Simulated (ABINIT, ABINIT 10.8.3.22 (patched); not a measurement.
## CsBr (Fm-3m): G0W0 with ABINIT, start to end

How does a plane-wave GW calculation on CsBr (Fm-3m) run from the first input to the gap?

Program: ABINIT 10.8.3.22 (patched build). Level of theory: LDA and many-body steps on it, plane waves. Results are calculated unless marked as measured.

## (1) The starting structure

The structure is cubic, space group Fm-3m (No. 225). Conventional cell: a = 7.322 Å, b = 7.322 Å, c = 7.322 Å, α = 90.00°, β = 90.00°, γ = 90.00°. Cs has 6 Br at 3.66 Å nearest. Nearest to Br lie 6 Cs at 3.66 Å. Farther neighbours and most contacts between anions are not listed.

The cell and positions are those that the Materials Project relaxed with its own functionals (PBE, PBE+U or r2SCAN), kept fixed. This is not the form that CsBr usually takes at ambient conditions. Spin-orbit coupling is left out unless a step names it.

## (2) Ground state

This step: ABINIT 10.8.3.22 (patched build); DFT, LDA, plane waves, norm-conserving pseudopotentials.

The ground-state density comes first.

Contents of run.abi:

```
acell 3*1.0 Angstrom
rprim 
  -0.000000000000 3.661035059300 3.661035059300
  3.661035059300 -0.000000000000 3.661035059300
  3.661035059300 3.661035059300 -0.000000000000
ntypat 2
znucl 55 35
natom 2
typat 1 2
xred 
  0.000000000000 0.000000000000 0.000000000000
  0.500000000000 0.500000000000 0.500000000000
pp_dirpath "pseudos"
pseudos "Cs.upf, Br.upf"
ecut 18
ngkpt 6 6 6
nshiftk 1
shiftk 0 0 0
kptopt 1
chksymbreak 0
nband 13
occopt 1
tolvrs 1e-10
nstep 60
prtwf 0
optforces 0
optstress 0
indata_prefix "in"
outdata_prefix "out"
tmpdata_prefix "tmp"
```

Launch:

```sh
$ abinit run.abi > log
```

Numbers of over 12 decimals in the logs are rounded to 6 here.

The program printed:

```text
.Version 10.8.3.22 of ABINIT. v10.8.2 released Aug 2026.

 Symmetries : space group Fm -3 m (#225); Bravais cF (face-center cubic)
================================================================================
 Values of the parameters that define the memory need of the present run
     intxc =       0    ionmov =       0      iscf =       7    lmnmax =       8
     lnmax =       8     mgfft =      40  mpssoang =       4    mqgrid =    3001
     natom =       2  nloc_mem =       1    nspden =       1   nspinor =       1
    nsppol =       1      nsym =      48    n1xccc =    2501    ntypat =       2
    occopt =       1   xclevel =       1
-    mband =          13        mffmem =           1         mkmem =          16
       mpw =        2429          nfft =       64000          nkpt =          16
================================================================================
  Rough estimation (10% accuracy) of disk space for files :
================================================================================

--------------------------------------------------------------------------------
------------- Echo of variables that govern the present computation ------------
--------------------------------------------------------------------------------
 -outvars: echo values of preprocessed input variables --------
            acell      1.8897261259E+00  1.8897261259E+00  1.8897261259E+00 Bohr

      chksymbreak           0
             ecut      1.80000000E+01 Hartree
-          fftalg         112

              ixc       -1012
              kpt      0.00000000E+00  0.00000000E+00  0.00000000E+00
                       1.66666667E-01  0.00000000E+00  0.00000000E+00
                       3.33333333E-01  0.00000000E+00  0.00000000E+00
                       5.00000000E-01  0.00000000E+00  0.00000000E+00
                       1.66666667E-01  1.66666667E-01  0.00000000E+00
                       3.33333333E-01  1.66666667E-01  0.00000000E+00
                       5.00000000E-01  1.66666667E-01  0.00000000E+00
                      -3.33333333E-01  1.66666667E-01  0.00000000E+00
                      -1.66666667E-01  1.66666667E-01  0.00000000E+00
   [... 5 further rows ...]
                      -3.33333333E-01  3.33333333E-01  1.66666667E-01
                      -3.33333333E-01  5.00000000E-01  1.66666667E-01
         kptrlatt        6    0    0      0    6    0      0    0    6
          kptrlen      5.87041769E+01
P           mkmem          16
            natom           2
            nband          13
            ngfft          40      40      40
             nkpt          16
            nstep          60
             nsym          48
           ntypat           2
              occ      2.000000  2.000000  2.000000  2.000000  2.000000  2.000000
                       2.000000  2.000000  0.000000  0.000000  0.000000  0.000000
                       0.000000
        optforces           0
        optstress           0
            prtwf           0
            rprim     -0.0000000000E+00  3.6610350593E+00  3.6610350593E+00
[...]
spgroup         225

           tolvrs      1.00000000E-10

             xred      0.0000000000E+00  0.0000000000E+00  0.0000000000E+00
[...]
znucl       55.00000   35.00000

================================================================================

 chkinp: Checking input parameters for consistency.

================================================================================
== DATASET  1 ==================================================================
-   mpi_nproc: 1, omp_nthreads: -1 (-1 if OMP is not activated)

--- !DatasetInfo
iteration_state: {dtset: 1, }
dimensions: {natom: 2, nkpt: 16, mband: 13, nsppol: 1, nspinor: 1, nspden: 1, mpw: 2429, }
cutoff_energies: {ecut:  18.0, pawecutdg:  -1.0, }
electrons: {nelect:   1.60000000E+01, charge:   0.00000000E+00, occopt:   1.00000000E+00, tsmear:   1.00000000E-02, }

 Real(R)+Recip(G) space primitive vectors, cartesian coordinates (Bohr,Bohr^-1):
 R(1)=  0.0000000  6.9183536  6.9183536  G(1)= -0.0722715  0.0722715  0.0722715
 R(2)=  6.9183536  0.0000000  6.9183536  G(2)=  0.0722715 -0.0722715  0.0722715
 R(3)=  6.9183536  6.9183536  0.0000000  G(3)=  0.0722715  0.0722715 -0.0722715
 Unit cell volume ucvol=  6.6227485E+02 bohr^3
 Angles (23,13,12)=  6.00000000E+01  6.00000000E+01  6.00000000E+01 degrees

 getcut: wavevector=  0.0000  0.0000  0.0000  ngfft=  40  40  40
         ecut(hartree)=     18.000   => boxcut(ratio)=   2.14063

--- Pseudopotential description ------------------------------------------------
- Cs Generated using ONCVPSP code by D. R. Hamann
- 55.00000   9.00000  201201                  znucl, zion, pspdat
12 -1012 3 -1 2328                            pspcod,pspxc,lmax,lloc,mmax
     nproj     2     2     2     2
  pspatm : epsatm=   21.68725381
         --- l  ekb(1:nproj) -->
[...]
pspatm: atomic psp has been read  and splines computed

- Br Generated using ONCVPSP code by D. R. Hamann
- 35.00000   7.00000  180309                  znucl, zion, pspdat
12 -1012 2 -1 1084                            pspcod,pspxc,lmax,lloc,mmax
     nproj     2     2     2     0
  pspatm : epsatm=   10.24179696
         --- l  ekb(1:nproj) -->
[...]
2    2.423121    0.400160
 pspatm: atomic psp has been read  and splines computed

   5.10864812E+02                                ecore*ucvol(ha*bohr**3)
--------------------------------------------------------------------------------

_setup2: Arith. and geom. avg. npw (full set) are    2414.532    2414.516

================================================================================

--- !BeginCycle
iteration_state: {dtset: 1, }
solver: {iscf: 7, nstep: 60, nline: 4, wfoptalg: 0, }
tolerances: {tolvrs: 1.00E-10, }

     iter   Etot(hartree)      deltaE(h)  residm     vres2
 ETOT  1  -39.331139502765    -3.933E+01 3.163E-02 6.890E+01
 ETOT  2  -39.350151989754    -1.901E-02 9.324E-04 1.159E+00
 ETOT  3  -39.350411719948    -2.597E-04 6.693E-04 4.397E-01
 ETOT  4  -39.350461695516    -4.998E-05 4.367E-04 4.351E-03
 ETOT  5  -39.350462100630    -4.051E-07 2.728E-04 9.689E-05
 ETOT  6  -39.350462120033    -1.940E-08 1.670E-04 1.239E-05
 ETOT  7  -39.350462121408    -1.375E-09 9.202E-05 5.046E-07
 ETOT  8  -39.350462121462    -5.415E-11 5.220E-05 1.909E-09
 ETOT  9  -39.350462121462     2.913E-13 2.767E-05 2.078E-11

 At SCF step    9       vres2   =  2.08E-11 < tolvrs=  1.00E-10 =>converged.

--- !ResultsGS
iteration_state: {dtset: 1, }
comment   : Summary of ground state results
lattice_vectors:
- [ -0.0000000,   6.9183536,   6.9183536, ]
- [  6.9183536,  -0.0000000,   6.9183536, ]
- [  6.9183536,   6.9183536,  -0.0000000, ]
lattice_lengths: [   9.78403,    9.78403,    9.78403, ]
lattice_angles: [ 60.000,  60.000,  60.000, ] # degrees, (23, 13, 12)
lattice_volume:   6.6227485E+02
convergence: {deltae:  2.913E-13, res2:  2.078E-11, residm:  2.767E-05, diffor:  0.000E+00, }
etotal    :  -3.93504621E+01
entropy   :   0.00000000E+00
fermie    :  -1.69195381E-02
cartesian_stress_tensor: null
pressure_GPa: null
xred      :
- [  0.0000E+00,   0.0000E+00,   0.0000E+00, Cs]
- [  5.0000E-01,   5.0000E-01,   5.0000E-01, Br]
cartesian_forces: null
force_length_stats: {min: null, max: null, mean: null, }

 Integrated electronic density in atomic spheres:
 ------------------------------------------------
 Atom  Sphere_radius  Integrated_density
    1        2.00000          4.39652092
    2        2.00000          4.15533413
================================================================================

 ----iterations are completed or convergence reached----

 Mean square residual over all n,k,spin=   14.918E-08; max=  27.666E-06
 reduced coordinates (array xred) for    2 atoms
       0.000000000000      0.000000000000      0.000000000000
       0.500000000000      0.500000000000      0.500000000000
 rms dE/dt=  0.0000E+00; max dE/dt=  0.0000E+00; dE/dt below (all hartree)
    1       0.000000000000      0.000000000000      0.000000000000
    2       0.000000000000      0.000000000000      0.000000000000

 cartesian coordinates (angstrom) at end:
    1      0.000000     0.000000     0.000000
    2      3.661035     3.661035     3.661035
 length scales=  1.889726125908  1.889726125908  1.889726125908 bohr
              =  1.000000000000  1.000000000000  1.000000000000 angstroms
 prteigrs : about to open file out_EIG
 Fermi (or HOMO) energy (hartree) =  -0.01692   Average Vxc (hartree)=  -0.27852
 Eigenvalues (hartree) for nkpt=  16  k points:
 kpt#   1, nband= 13, wtk=  0.00463, kpt=  0.0000  0.0000  0.0000 (reduced coord)
  -0.72975   -0.46150   -0.24050   -0.24050   -0.24050   -0.01692   -0.01692   -0.01692
   0.12785    0.21363    0.21363    0.21363    0.24385
 prteigrs : prtvol=0 or 1, do not print more k-points.

--- !EnergyTerms
iteration_state     : {dtset: 1, }
comment             : Components of total free energy in Hartree
kinetic             :  9.53913462749101E+00
hartree             :  5.90982683074274E+00
xc                  : -1.20532108943286E+01
Ewald energy        : -2.64997445774771E+01
psp_core            :  7.71378853407579E-01
local_psp           : -2.26971976465646E+01
non_local_psp       :  5.67935068526727E+00
total_energy        : -3.93504621214617E+01
total_energy_eV     : -1.07078062374494E+03
band_energy         : -4.00494831233688E+00

== END DATASET(S) ==============================================================
================================================================================

 -outvars: echo values of variables after computation  --------
           etotal     -3.9350462121E+01
            nband          13
             nkpt          16
          spgroup         225
 [... the other variables as echoed above ...]

 Calculation completed.
```

It took 15 s on 1 MPI rank of Arm Neoverse V2, shared host; peak memory 0.07 GiB.

This step gave:

```
total energy               : -1070.7806 eV
gap                        : 3.939 eV
k of the valence top       : 0, 0, 0
k of the conduction bottom : 0, 0, 0
least direct gap           : 3.939 eV
```

The gap is direct, at Γ.

## (3) Bands along the symmetry lines

Levels along a band path, at the cheap level, show where the edges lie and whether the meshes to come will hold them.

Contents of run.abi:

```
acell 3*1.0 Angstrom
rprim 
  -0.000000000000 3.661035059300 3.661035059300
  3.661035059300 -0.000000000000 3.661035059300
  3.661035059300 3.661035059300 -0.000000000000
ntypat 2
znucl 55 35
natom 2
typat 1 2
xred 
  0.000000000000 0.000000000000 0.000000000000
  0.500000000000 0.500000000000 0.500000000000
pp_dirpath "pseudos"
pseudos "Cs.upf, Br.upf"
ecut 18
iscf -2
irdden 1
kptopt 0
nkpt 50
kpt 
  0.00000000 0.00000000 0.00000000
  0.06250000 0.00000000 0.06250000
  0.12500000 0.00000000 0.12500000
  0.18750000 0.00000000 0.18750000
  0.25000000 0.00000000 0.25000000
  0.31250000 0.00000000 0.31250000
  0.37500000 0.00000000 0.37500000
  0.43750000 0.00000000 0.43750000
  0.50000000 0.00000000 0.50000000
  0.51562500 0.03125000 0.51562500
  0.53125000 0.06250000 0.53125000
  0.54687500 0.09375000 0.54687500
  0.56250000 0.12500000 0.56250000
  0.57812500 0.15625000 0.57812500
  0.59375000 0.18750000 0.59375000
  0.60937500 0.21875000 0.60937500
  0.62500000 0.25000000 0.62500000
  0.37500000 0.37500000 0.75000000
  0.32812500 0.32812500 0.65625000
  0.28125000 0.28125000 0.56250000
  0.23437500 0.23437500 0.46875000
  0.18750000 0.18750000 0.37500000
  0.14062500 0.14062500 0.28125000
  0.09375000 0.09375000 0.18750000
  0.04687500 0.04687500 0.09375000
  0.00000000 0.00000000 0.00000000
  0.06250000 0.06250000 0.06250000
  0.12500000 0.12500000 0.12500000
  0.18750000 0.18750000 0.18750000
  0.25000000 0.25000000 0.25000000
  0.31250000 0.31250000 0.31250000
  0.37500000 0.37500000 0.37500000
  0.43750000 0.43750000 0.43750000
  0.50000000 0.50000000 0.50000000
  0.50000000 0.46875000 0.53125000
  0.50000000 0.43750000 0.56250000
  0.50000000 0.40625000 0.59375000
  0.50000000 0.37500000 0.62500000
  0.50000000 0.34375000 0.65625000
  0.50000000 0.31250000 0.68750000
  0.50000000 0.28125000 0.71875000
  0.50000000 0.25000000 0.75000000
  0.50000000 0.21875000 0.71875000
  0.50000000 0.18750000 0.68750000
  0.50000000 0.15625000 0.65625000
  0.50000000 0.12500000 0.62500000
  0.50000000 0.09375000 0.59375000
  0.50000000 0.06250000 0.56250000
  0.50000000 0.03125000 0.53125000
  0.50000000 0.00000000 0.50000000
istwfk *1
nband 15
nbdbuf 2
tolwfr 1e-08
nstep 40
prtwf 0
prtvol 0
indata_prefix "in"
outdata_prefix "out"
tmpdata_prefix "tmp"
```

Launch:

```sh
$ abinit run.abi > log
```

The program printed:

```text
.Version 10.8.3.22 of ABINIT. v10.8.2 released Aug 2026.

 Symmetries : space group Fm -3 m (#225); Bravais cF (face-center cubic)
[... echo of the input left out ...]
== DATASET  1 ==================================================================
-   mpi_nproc: 1, omp_nthreads: -1 (-1 if OMP is not activated)

--- !DatasetInfo
iteration_state: {dtset: 1, }
dimensions: {natom: 2, nkpt: 50, mband: 15, nsppol: 1, nspinor: 1, nspden: 1, mpw: 2450, }
cutoff_energies: {ecut:  18.0, pawecutdg:  -1.0, }
electrons: {nelect:   1.60000000E+01, charge:   0.00000000E+00, occopt:   1.00000000E+00, tsmear:   1.00000000E-02, }

 Real(R)+Recip(G) space primitive vectors, cartesian coordinates (Bohr,Bohr^-1):
 R(1)=  0.0000000  6.9183536  6.9183536  G(1)= -0.0722715  0.0722715  0.0722715
 R(2)=  6.9183536  0.0000000  6.9183536  G(2)=  0.0722715 -0.0722715  0.0722715
 R(3)=  6.9183536  6.9183536  0.0000000  G(3)=  0.0722715  0.0722715 -0.0722715
 Unit cell volume ucvol=  6.6227485E+02 bohr^3
 Angles (23,13,12)=  6.00000000E+01  6.00000000E+01  6.00000000E+01 degrees

 getcut: wavevector=  0.0000  0.0000  0.0000  ngfft=  40  40  40
         ecut(hartree)=     18.000   => boxcut(ratio)=   2.14063

--- Pseudopotential description ------------------------------------------------
- Cs Generated using ONCVPSP code by D. R. Hamann
- 55.00000   9.00000  201201                  znucl, zion, pspdat
12 -1012 3 -1 2328                            pspcod,pspxc,lmax,lloc,mmax
     nproj     2     2     2     2
  pspatm : epsatm=   21.68725381
         --- l  ekb(1:nproj) -->
             0    6.247599    0.778427
             1    6.343167    0.797067
             2    3.778962    0.917083
[...]
pspatm: atomic psp has been read  and splines computed

- Br Generated using ONCVPSP code by D. R. Hamann
- 35.00000   7.00000  180309                  znucl, zion, pspdat
12 -1012 2 -1 1084                            pspcod,pspxc,lmax,lloc,mmax
     nproj     2     2     2     0
  pspatm : epsatm=   10.24179696
         --- l  ekb(1:nproj) -->
[...]
pspatm: atomic psp has been read  and splines computed

--------------------------------------------------------------------------------

================================================================================
 prteigrs : about to open file out_EIG
 Non-SCF case, kpt    1 (  0.00000  0.00000  0.00000), residuals and eigenvalues=
  5.44E-09  6.12E-09  5.26E-09  7.04E-09  6.57E-09  4.01E-09  5.44E-09  6.70E-09
  7.56E-09  9.85E-09  6.13E-09  6.33E-09  4.57E-09  1.59E-08  9.42E-09
 -7.2975E-01 -4.6150E-01 -2.4050E-01 -2.4050E-01 -2.4050E-01 -1.6920E-02
 -1.6920E-02 -1.6920E-02  1.2785E-01  2.1363E-01  2.1363E-01  2.1363E-01
[...]
Non-SCF case, kpt    2 (  0.06250  0.00000  0.06250), residuals and eigenvalues=
  9.11E-09  5.63E-09  7.78E-09  9.36E-09  7.49E-09  6.42E-09  4.56E-09  7.97E-09
[...]
9.29E-09  6.40E-09  4.80E-09  8.98E-09  2.72E-09  3.69E-09  7.51E-09  7.94E-09
  9.43E-09  4.55E-09  4.30E-09  9.46E-09  5.12E-09  5.75E-09  1.38E-07
[...]
Non-SCF case, kpt   49 (  0.50000  0.03125  0.53125), residuals and eigenvalues=
[...]
Non-SCF case, kpt   50 (  0.50000  0.00000  0.50000), residuals and eigenvalues=
[...]
-7.2885E-01 -4.6123E-01 -2.5173E-01 -2.4496E-01 -2.4496E-01 -2.1674E-02
 -1.8074E-02 -1.8074E-02  1.6053E-01  2.1774E-01  2.7872E-01  2.8408E-01
[...]
--- !ResultsGS
iteration_state: {dtset: 1, }
comment   : Summary of ground state results
lattice_vectors:
- [ -0.0000000,   6.9183536,   6.9183536, ]
- [  6.9183536,  -0.0000000,   6.9183536, ]
- [  6.9183536,   6.9183536,  -0.0000000, ]
lattice_lengths: [   9.78403,    9.78403,    9.78403, ]
lattice_angles: [ 60.000,  60.000,  60.000, ] # degrees, (23, 13, 12)
lattice_volume:   6.6227485E+02
convergence: {deltae:  0.000E+00, res2:  0.000E+00, residm:  9.978E-09, diffor:  0.000E+00, }
etotal    :  -3.93504621E+01
entropy   :   0.00000000E+00
fermie    :  -1.69195381E-02
cartesian_stress_tensor: null
pressure_GPa: null
xred      :
- [  0.0000E+00,   0.0000E+00,   0.0000E+00, Cs]
- [  5.0000E-01,   5.0000E-01,   5.0000E-01, Br]
cartesian_forces: null
force_length_stats: {min: null, max: null, mean: null, }

 Integrated electronic density in atomic spheres:
 ------------------------------------------------
 Atom  Sphere_radius  Integrated_density
[...]
================================================================================

 ----iterations are completed or convergence reached----

 Mean square residual over all n,k,spin=   67.543E-10; max=  99.783E-10
 reduced coordinates (array xred) for    2 atoms
       0.000000000000      0.000000000000      0.000000000000
       0.500000000000      0.500000000000      0.500000000000

 cartesian coordinates (angstrom) at end:
    1      0.000000     0.000000     0.000000
    2      3.661035     3.661035     3.661035
 length scales=  1.889726125908  1.889726125908  1.889726125908 bohr
              =  1.000000000000  1.000000000000  1.000000000000 angstroms
 prteigrs : about to open file out_EIG
 Eigenvalues (hartree) for nkpt=  50  k points:
 kpt#   1, nband= 15, wtk=  1.00000, kpt=  0.0000  0.0000  0.0000 (reduced coord)
[...]
kpt#   2, nband= 15, wtk=  1.00000, kpt=  0.0625  0.0000  0.0625 (reduced coord)
[...]
kpt#   3, nband= 15, wtk=  1.00000, kpt=  0.1250  0.0000  0.1250 (reduced coord)
[...]
kpt#  49, nband= 15, wtk=  1.00000, kpt=  0.5000  0.0313  0.5313 (reduced coord)
  -0.72885   -0.46125   -0.25167   -0.24503   -0.24482   -0.02167   -0.01864   -0.01815
   0.16137    0.21886    0.27962    0.28138    0.29378    0.32624    0.32806
 kpt#  50, nband= 15, wtk=  1.00000, kpt=  0.5000  0.0000  0.5000 (reduced coord)
  -0.72885   -0.46123   -0.25173   -0.24496   -0.24496   -0.02167   -0.01807   -0.01807
   0.16053    0.21774    0.27872    0.28408    0.29445    0.32620    0.32620

== END DATASET(S) ==============================================================
================================================================================

 -outvars: echo values of variables after computation  --------
            nband          15
             nkpt          50
          spgroup         225
 [... the other variables as echoed above ...]

 Calculation completed.
```

Run time: 32 s. Hardware: 1 MPI rank; peak memory 0.09 GiB.

This step gave:

- gap: 3.939 eV
- k of the valence top: 0, 0, 0
- k of the conduction bottom: 0, 0, 0
- least direct gap: 3.939 eV

The gap is 3.939 eV, as in the run before at this level.

Electronic bands along the path, in eV, zero at the top of the highest filled band; v1 is the highest filled band, c1 the lowest empty one:

```tsv
point	v4	v3	v2	v1	c1	c2	c3	c4
Γ	-6.08	0.00	0.00	0.00	3.94	6.27	6.27	6.27
halfway	-6.13	-0.47	-0.03	-0.03	5.11	5.38	7.50	7.55
X	-6.21	-0.13	-0.03	-0.03	4.83	6.39	8.04	8.19
halfway	-6.19	-0.13	-0.12	-0.08	5.01	6.62	7.76	8.23
U	-6.16	-0.32	-0.19	-0.12	5.49	7.12	7.19	8.06
jump to K	-6.16	-0.32	-0.19	-0.12	5.49	7.12	7.19	8.06
halfway	-6.08	-0.53	-0.29	-0.06	5.44	6.03	6.94	7.53
Γ	-6.08	0.00	0.00	0.00	3.94	6.27	6.27	6.27
halfway	-6.09	-0.42	-0.18	-0.18	5.13	6.16	6.90	6.90
L	-6.09	-0.74	-0.35	-0.35	6.45	6.54	8.01	8.01
halfway	-6.10	-0.54	-0.27	-0.23	6.31	6.32	7.64	8.15
W	-6.10	-0.42	-0.11	-0.11	6.13	6.13	7.20	7.90
halfway	-6.15	-0.23	-0.13	-0.06	5.18	6.78	7.37	8.21
X	-6.21	-0.13	-0.03	-0.03	4.83	6.39	8.04	8.19
```

(Continued in part 2 of 2.)

[Paths, hosts, dates, memory and timing lines, banners, echoed tables and standing remarks are left out of the program output.]

[Logs are printed without paths, hosts, clocks, repeated set-up lines and the standing remarks that a program may print on its own settings, such as how far it seeks lower states.]

[Runs of the session that timed out or met a known fault of the program may be left out.]

[Hosts, paths, dates, database ids (printed as entryN), source tags and the programs' standing remarks are cut or masked in the printed files.]

[G0W0 gaps are taken among the corrected bands and points alone; a level outside them can change the order at an edge.]

[Where the unnamed code stands beside ABINIT at settings called matched, ABINIT's density can come from a denser mesh and the files from another edition; pairs whose starting gaps differed by over 0.03 eV were left out, so agreement reads better than it is.]
